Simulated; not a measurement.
# Changed inputs in constrained RPA: NaVSe2 (R-3m)

Wanted: the sensitivity and cost of U and J for NaVSe2 (R-3m).

Method: constrained RPA on LDA, plane waves, PAW.

### 1. Set-up

The structure is trigonal, space group R-3m (No. 166). Conventional cell: a = 3.763 Å, b = 3.763 Å, c = 20.312 Å, α = 90.00°, β = 90.00°, γ = 120.00°. Na has 6 Se at 2.94 Å nearest. Nearest to V lie 6 Se at 2.59 Å. Nearest to Se lie 3 V at 2.59 Å and 3 Na at 2.94 Å. Farther neighbours and most contacts between anions are not listed.

The cell and positions are those that the Materials Project relaxed with its own functionals (PBE, PBE+U or r2SCAN), kept fixed. The default PAW set here is soft_2. Its files were made with PBE.

### 2. Base: V t2g, bands v1 to c2, 6×6×6 mesh, medium accuracy

Constrained RPA screens the interaction with every transition except those inside the target bands, which a later many-body model would treat itself.

input.yaml

```yaml
crystal:
  lattice:
    - [-3.02201542, -5.68289683, -3.02201542]
    - [-5.68289683, -3.02201542, -3.02201542]
    - [-3.02201542, -3.02201542, -5.68289683]
  atoms:
    - { symbol: Na, position: [0.5, 0.5, 0.5] }
    - { symbol: V, position: [0.0, 0.0, 0.0] }
    - { symbol: Se, position: [0.2638869, 0.2638869, 0.2638869] }
    - { symbol: Se, position: [0.7361131, 0.7361131, 0.7361131] }
kpoints:
  mp_grid: { grid: [12, 12, 12] }
hamiltonian:
  xc: lda
scf:
  occupations: { method: gaussian, width: 0.08 }
  n_extra_bands: 19
  max_iter: 150
output:
  crpa:
    kmesh: [6, 6, 6]
    target_bands: [v1, c2]
    projections: [{ species: V, l: d, shell: 3, orbitals: [dxz, dyz, dxy] }]
  local_orbitals:
    kmesh: [6, 6, 6]
    orbitals: [{ species: V, l: d, shell: 3, orbitals: [dxz, dyz, dxy] }]
    window: { bands: [v1, c2] }
    seedname: lo
```

Run with:

```sh
dft run input.yaml --threads 4 --pin off --max-ram 9216MiB --backend cpu --events-out ev --progress --plain --runs-dir out
```

Numbers of over 12 decimals in the logs are rounded to 6 here.

What it wrote:

```text
scf.n_extra_bands = 19 over 27 filled bands (N_el = 54.0): the run solves 46 bands
Engine: dft, aarch64-unknown-linux-gnu
Pseudopotentials: kind: paw
Pseudopotential: Na, paw, valence charge 9, recommended cutoff 420 eV (normal), Na.paw
Pseudopotential: V, paw, valence charge 13, recommended cutoff 420 eV (normal), V.paw
Pseudopotential: Se, paw, valence charge 16, recommended cutoff 420 eV (normal), Se.paw
Functional definition: SPW92
  exchange = slater_x
  correlation = pw_c
Crystal: 4 atoms, lattice volume = 83.030 Å³
Basis set: ecut = 420 eV, 1655 PW (Γ)
Bands: 46, of which v1, the nominal top of the filled ones, is band 27 counted from 1 (26 counted from 0)
Symmetry: 12 space group operations
Space group: R-3m (ITA 166), of the structure as read, at distance tolerance 4.4e-5 Å
k-points: 189 of 1728
Non-local potential: Na, projectors of the file, l = 0: 3, l = 1: 2, l = 2: 1
Non-local potential: V, projectors of the file, l = 0: 3, l = 1: 2, l = 2: 3, l = 3: 1
Non-local potential: Se, projectors of the file, l = 0: 2, l = 1: 2, l = 2: 3, l = 3: 1
PAW form: soft (Blöchl's): semilocal exchange-correlation on the pseudo side does not see the compensation charge
PAW frozen core: Na, regenerated for the run's functional, and the local potential with it (the file was generated under x = pbe(κ = 0.804, μ = 0.219515), c = pbe(β = 0.066725))
PAW frozen core: V, regenerated for the run's functional, and the local potential with it (the file was generated under x = pbe(κ = 0.804, μ = 0.219515), c = pbe(β = 0.066725))
PAW frozen core: Se, regenerated for the run's functional, and the local potential with it (the file was generated under x = pbe(κ = 0.804, μ = 0.219515), c = pbe(β = 0.066725))
PAW one-centre angular grid: Na, 110 points (default); XC on 64 Gauss nodes
PAW one-centre angular grid: V, 590 points (default); XC on 64 Gauss nodes
PAW one-centre angular grid: Se, 590 points (default); XC on 64 Gauss nodes
Initial density: superposition of atomic densities (neutral atoms: chi_scale 0, normalization atom), corrected by the library's trained network
Initial wavefunctions: pseudopotential atomic-orbital guess
Functional: x = slater, c = lda
SCF iter   1: F=—  HF=-15096.499963 eV  |F-HF|=—  |Δ(HF+E_count)|=         —  Δρ=9.37e-3  dr2=3.39e-2  ethr=1.77e-3  ⟨swp⟩=5.1  Hψ=32870  notcnv=0  defer=1157
preconditioner: auto → LDOS  [metal: Δε(μ)=0.004 eV  Ē_g=13.276 eV  σ=0.080 eV  W_gap=0.03  n_scr=28 (ndim 8)  ℏωp=17.3 eV  f_vac=0.059  D(μ)=2.66/eV (n_scr^D=22)  β→1.0]
SCF iter   2: F=—  HF=-15096.513180 eV  |F-HF|=—  |Δ(HF+E_count)|=   1.32e-2  Δρ=1.56e-2  dr2=8.73e-2  ethr=6.28e-5  ⟨swp⟩=2.0  Hψ=16744  notcnv=0  defer=2139
[...]
SCF iter   7: F=-15096.489170 eV  HF=-15096.489170 eV  |F-HF|=6.33e-8  |Δ(HF+E_count)|=   4.84e-7  Δρ=9.88e-6  dr2=9.84e-8  ethr=1.85e-10  ⟨swp⟩=8.1  Hψ=43824  notcnv=0
SCF 1 converged in 7 iterations: F = -15096.489170 eV  dr2 = 9.84e-8
[...]
NSCF: frozen V_eff on 35 k-points
NSCF: frozen V_eff on 32 k-points
[...]
cRPA screening: q 1/216
cRPA screening: q 2/216
cRPA screening: q 8/216 (q-point 3)
cRPA screening: q 14/216 (q-point 4)
cRPA screening: q 17/216 (q-point 8)
cRPA screening: q 23/216 (q-point 9)
cRPA screening: q 35/216 (q-point 10)
cRPA screening: q 47/216 (q-point 11)
cRPA screening: q 59/216 (q-point 12)
cRPA screening: q 65/216 (q-point 15)
[...]
cRPA screening: q 198/216 (q-point 89)
cRPA screening: q 204/216 (q-point 94)
cRPA screening: q 210/216 (q-point 95)
cRPA screening: q 216/216 (q-point 130)
SCF converged after 7 iterations
Free energy (F): -15096.489170 eV
Harris-Foulkes:  -15096.489170 eV  (|F-HF|=6.33e-8)
Internal energy: -15096.479317 eV  (E = F + TS)
E sigma→0 (E₀):  -15096.484243 eV
Entropy (-TS):   -0.009853 eV (-2.463 meV/atom)
Fermi energy:    8.806059 eV
--- Per-component energies (eV) ---
  E_band       = -1184.619049
  E_kinetic    = 692.766181
  E_local      = -7490.125034  (includes V_loc(G=0)·N_el)
  E_nonlocal   = -1101.901794
  E_hartree    = 3468.259989
  E_xc         = -374.010801
  E_vxc        = -410.668042  (∫ρ·V_xc dr)
  E_paw        = -4959.914060  (= ΣΔE_a)
  E_vpaw       = 188.775744  (= ΣTr[D̂ρ^β])
  E_aug_tail   = -0.001000  (compensation charges beyond the density's cutoff)
  E_ewald      = -5336.474563
  E_core_change = 4.921764  (= ΣΔE_core)
  E_smearing   = -0.009853  (= −TS)
  E_closure    = -0.000000  (closes the sum)
  Σ components = -15096.489170   (vs F -15096.489170, Δ=0.00e0)
--- Band table (eV; the first three rows and the last of 189) ---
  k-point 0: bands = [... 23 lower, 7.4108, 8.0213, 8.0213, 8.4545, 8.4545, 8.8410, 10.9434, 10.9434, ... 15 higher]
  k-point 1: bands = [... 23 lower, 7.3794, 7.5003, 7.7098, 8.5718, 8.7187, 8.9237, 10.5771, 10.8736, ... 15 higher]
  k-point 2: bands = [... 23 lower, 6.3279, 7.2766, 7.5199, 8.5500, 8.9921, 9.0856, 10.1159, 10.7481, ... 15 higher]
  k-point 188: bands = [... 23 lower, 5.6687, 7.9302, 7.9302, 8.4593, 8.4593, 9.0999, 11.0362, 11.0362, ... 15 higher]
--- cRPA (band scheme, projected local orbitals): target bands 27..29 (1-based), 3 Wannier function(s), 6×6×6 mesh, 58 bands' worth read of 63 solved, ecut_chi 136.0 eV, v(q+G=0) probe_charge, pair densities all_electron ---
  χ-basis size per q: N_G = 291..313
  window electrons = 2.0000, filled by tetrahedron_uncorrected; constrained ε̄⁻¹(q = 0, 0) head = 0.109558; min gauge Gram eig = 0.7108
  Kanamori averages over each shell's own Wannier functions (sites counted from 0, functions from 1):
    Site 1, 3D, 3 of 5 d orbitals (Wannier functions 1, 2, 3; wannier90's mr 2, 3, 5):
      screened: U = 1.9764 eV, U' = 1.2589 eV, J = 0.3452 eV
      screened, to within: U = 4.5e-3 eV, U' = 4.5e-3 eV, J = 9.7e-4 eV
      bare: V = 14.2322 eV, V' = 13.2134 eV, J = 0.4912 eV
  Hermiticity witness max|P − P†| over intra, direct and exchange elements: 5.33e-15 eV (screened), 1.90e-25 eV (bare)
  Reality witness max|Im| over intra, direct and exchange elements: 2.55e-20 eV (screened), 3.31e-19 eV (bare)
```

Elapsed: 22 min, on 4 threads of Arm Neoverse V1, shared host; peak memory 1.1 GiB.

This step gave:

```yaml
u: 1.976 eV
u_prime_inter_orbital: 1.259 eV
j: 0.3452 eV
bare_v: 14.23 eV
bare_j: 0.4912 eV
stated_bound_on_u: 0.004458 eV
u_over_bare_v: 0.1389
electrons_in_the_window: 2.000
head_of_the_constrained_inverse_dielectric_matrix: 0.1096
least_eigenvalue_of_the_projection_s_overlap: 0.7108
target_functions: 3
bands_in_the_sums: 58
r_m_s_miss_of_the_model_bands: 0.02865 eV
width_of_the_target_bands: 1.266 eV
weight_of_the_projected_orbitals_in_the_window: 0.8823
```

On the V t2g shell, screening brings the on-site interaction from 14.2 eV down to U = 1.98 eV.

### 3. Changed: 4×4×4 mesh

Edit input.yaml of step 2 so:

```diff
@@ -20,9 +20,4 @@
   crpa:
-    kmesh: [6, 6, 6]
+    kmesh: [4, 4, 4]
     target_bands: [v1, c2]
     projections: [{ species: V, l: d, shell: 3, orbitals: [dxz, dyz, dxy] }]
-  local_orbitals:
-    kmesh: [6, 6, 6]
-    orbitals: [{ species: V, l: d, shell: 3, orbitals: [dxz, dyz, dxy] }]
-    window: { bands: [v1, c2] }
-    seedname: lo
```

What it wrote:

```text
[...]
Crystal: 4 atoms, lattice volume = 83.030 Å³
Basis set: ecut = 420 eV, 1655 PW (Γ)
Bands: 46, of which v1, the nominal top of the filled ones, is band 27 counted from 1 (26 counted from 0)
[... 1 set-up line as in the run before ...]
[...]
k-points: 189 of 1728
[...]
SCF iter   1: F=—  HF=-15096.499963 eV  |F-HF|=—  |Δ(HF+E_count)|=         —  Δρ=9.37e-3  dr2=3.39e-2  ethr=1.77e-3  ⟨swp⟩=5.1  Hψ=32870  notcnv=0  defer=1157
[...]
SCF iter   7: F=-15096.489170 eV  HF=-15096.489170 eV  |F-HF|=6.33e-8  |Δ(HF+E_count)|=   4.84e-7  Δρ=9.88e-6  dr2=9.84e-8  ethr=1.85e-10  ⟨swp⟩=8.1  Hψ=43824  notcnv=0
SCF 1 converged in 7 iterations: F = -15096.489170 eV  dr2 = 9.84e-8
[...]
NSCF: frozen V_eff on 13 k-points
[...]
cRPA screening: q 1/64
cRPA screening: q 2/64
cRPA screening: q 8/64 (q-point 3)
cRPA screening: q 11/64 (q-point 6)
cRPA screening: q 17/64 (q-point 7)
cRPA screening: q 29/64 (q-point 8)
cRPA screening: q 35/64 (q-point 11)
cRPA screening: q 38/64 (q-point 22)
cRPA screening: q 40/64 (q-point 23)
cRPA screening: q 46/64 (q-point 24)
cRPA screening: q 52/64 (q-point 27)
cRPA screening: q 58/64 (q-point 28)
cRPA screening: q 64/64 (q-point 43)
SCF converged after 7 iterations
Free energy (F): -15096.489170 eV
[...]
Internal energy: -15096.479317 eV  (E = F + TS)
E sigma→0 (E₀):  -15096.484243 eV
Entropy (-TS):   -0.009853 eV (-2.463 meV/atom)
Fermi energy:    8.806059 eV
[...]
--- Band table (eV; the first three rows and the last of 189) ---
  k-point 0: bands = [... 23 lower, 7.4108, 8.0213, 8.0213, 8.4545, 8.4545, 8.8410, 10.9434, 10.9434, ... 15 higher]
  k-point 1: bands = [... 23 lower, 7.3794, 7.5003, 7.7098, 8.5718, 8.7187, 8.9237, 10.5771, 10.8736, ... 15 higher]
  k-point 2: bands = [... 23 lower, 6.3279, 7.2766, 7.5199, 8.5500, 8.9921, 9.0856, 10.1159, 10.7481, ... 15 higher]
  k-point 188: bands = [... 23 lower, 5.6687, 7.9302, 7.9302, 8.4593, 8.4593, 9.0999, 11.0362, 11.0362, ... 15 higher]
[...]
χ-basis size per q: N_G = 292..313
[...]
Site 1, 3D, 3 of 5 d orbitals (Wannier functions 1, 2, 3; wannier90's mr 2, 3, 5):
      screened: U = 1.9545 eV, U' = 1.2392 eV, J = 0.3441 eV
      screened, to within: U = 4.6e-3 eV, U' = 4.6e-3 eV, J = 9.6e-4 eV
      bare: V = 14.2494 eV, V' = 13.2307 eV, J = 0.4889 eV
[...]
```

Run time: 2.7 min. Hardware: 4 threads; peak memory 0.83 GiB.

Numbers from this step:

```
U                                                 : 1.954 eV
U prime (inter-orbital)                           : 1.239 eV
J                                                 : 0.3441 eV
bare V                                            : 14.25 eV
bare J                                            : 0.4889 eV
stated bound on U                                 : 0.004567 eV
U over bare V                                     : 0.1372
electrons in the window                           : 2.000
head of the constrained inverse dielectric matrix : 0.09504
least eigenvalue of the projection's overlap      : 0.6733
target functions                                  : 3
bands in the sums                                 : 58
width of the target bands                         : 1.266 eV
weight of the projected orbitals in the window    : 0.8823
```

On the V t2g shell, screening brings the on-site interaction from 14.2 eV down to U = 1.95 eV.

### 4. Changed: 2×2×2 mesh

Edit input.yaml of step 3 so:

```diff
@@ -20,3 +20,3 @@
   crpa:
-    kmesh: [4, 4, 4]
+    kmesh: [2, 2, 2]
     target_bands: [v1, c2]
```

What it wrote:

```text
[...]
Crystal: 4 atoms, lattice volume = 83.030 Å³
Basis set: ecut = 420 eV, 1655 PW (Γ)
Bands: 46, of which v1, the nominal top of the filled ones, is band 27 counted from 1 (26 counted from 0)
[... 1 set-up line as in the run before ...]
[...]
k-points: 189 of 1728
[...]
k-point 188: bands = [... 23 lower, 5.6687, 7.9302, 7.9302, 8.4593, 8.4593, 9.0999, 11.0362, 11.0362, ... 15 higher]
[...]
χ-basis size per q: N_G = 292..313
[...]
Site 1, 3D, 3 of 5 d orbitals (Wannier functions 1, 2, 3; wannier90's mr 2, 3, 5):
      screened: U = 1.9449 eV, U' = 1.1732 eV, J = 0.3608 eV
      screened, to within: U = 5.4e-3 eV, U' = 5.4e-3 eV, J = 9.0e-4 eV
      bare: V = 14.9322 eV, V' = 13.8060 eV, J = 0.4975 eV
[...]
[key lines of the parts left out:]
SCF converged after 7 iterations
Free energy (F): -15096.489170 eV
Fermi energy:    8.806059 eV
```

Elapsed: 21 s, on 4 threads; peak memory 0.83 GiB; 79 s of CPU time.

Numbers from this step:

```yaml
u: 1.945 eV
u_prime_inter_orbital: 1.173 eV
j: 0.3608 eV
bare_v: 14.93 eV
bare_j: 0.4975 eV
stated_bound_on_u: 0.005365 eV
u_over_bare_v: 0.1302
electrons_in_the_window: 2.000
head_of_the_constrained_inverse_dielectric_matrix: 0.02865
least_eigenvalue_of_the_projection_s_overlap: 0.7614
target_functions: 3
bands_in_the_sums: 58
width_of_the_target_bands: 1.266 eV
weight_of_the_projected_orbitals_in_the_window: 0.8823
```

On the V t2g shell, screening brings the on-site interaction from 14.9 eV down to U = 1.94 eV.

### 5. Changed: a keyword of another program

Edit input.yaml of step 4 so:

```diff
@@ -20,4 +20,5 @@
   crpa:
-    kmesh: [2, 2, 2]
+    kmesh: [6, 6, 6]
     target_bands: [v1, c2]
     projections: [{ species: V, l: d, shell: 3, orbitals: [dxz, dyz, dxy] }]
+    ucrpa: 1
```

What it wrote:

```text
Error: YAML parse error: error: line 24 column 5: unknown field `ucrpa`, expected one of accuracy, bounded_pairs, pair_densities, n_empty_bands, n_guard_bands, ecut_chi, kmesh, target_bands, projections
  --> <input>:24:5
   |
22 |     target_bands: [v1, c2]
23 |     projections: [{ species: V, l: d, shell: 3, orbitals: [dxz, dyz, …
24 |     ucrpa: 1
   |     ^ unknown field `ucrpa`, expected one of accuracy, bounded_pairs, pair_densities, n_empty_bands, n_guard_bands, ecut_chi, kmesh, target_bands, projections
```

Elapsed: 0.02 s, on 4 threads; peak memory 0.023 GiB.

The input was rejected at the start.

The program's message: “Error: YAML parse error: error: line 24 column 5: unknown field `ucrpa`, expected one of accuracy, bounded_pairs, pair_densities, n_empty_bands, n_guard_bands, ecut_chi, kmesh, target_bands, projectio …”

The fault put into this input: a keyword of another program.

### 6. Side by side

Times are wall times on 4 threads of Arm Neoverse V1, shared host, good to a factor of about two.

| run | bare V (eV) | U (eV) | J (eV) | bound on U (eV) | width (eV) | time |
| --- | --- | --- | --- | --- | --- | --- |
| target window | 14.23 | 1.976 | 0.345 | 0.0045 | 1.27 | 22 min |
| 4×4×4 mesh | 14.25 | 1.954 | 0.344 | 0.0046 | 1.27 | 2.7 min |
| 2×2×2 mesh | 14.93 | 1.945 | 0.361 | 0.0054 | 1.27 | 21 s |

### 7. Summary of results

```
target window : U 1.98 eV, J 0.35 eV
4×4×4 mesh    : U 1.95 eV, J 0.34 eV
2×2×2 mesh    : U 1.94 eV, J 0.36 eV
```

4×4×4 mesh moves U by −0.02 eV at 0.12 times the time. 2×2×2 mesh moves U by −0.03 eV at 0.016 times the time. The printed bound covers the solver alone, not the mesh, and no denser mesh than the base was run. The parent state is non-magnetic and the interaction static (zero frequency); U depends on the window and the orbitals, so it belongs to this model alone.

[Paths, hosts, dates, memory and timing lines, banners, echoed tables and standing remarks are left out of the program output.]

[Logs are printed without paths, hosts, clocks, repeated set-up lines and the standing remarks that a program may print on its own settings, such as how far it seeks lower states.]

[Runs of the session that timed out or met a known fault of the program may be left out.]

[Hosts, paths, dates, database ids (printed as entryN), source tags and the programs' standing remarks are cut or masked in the printed files.]
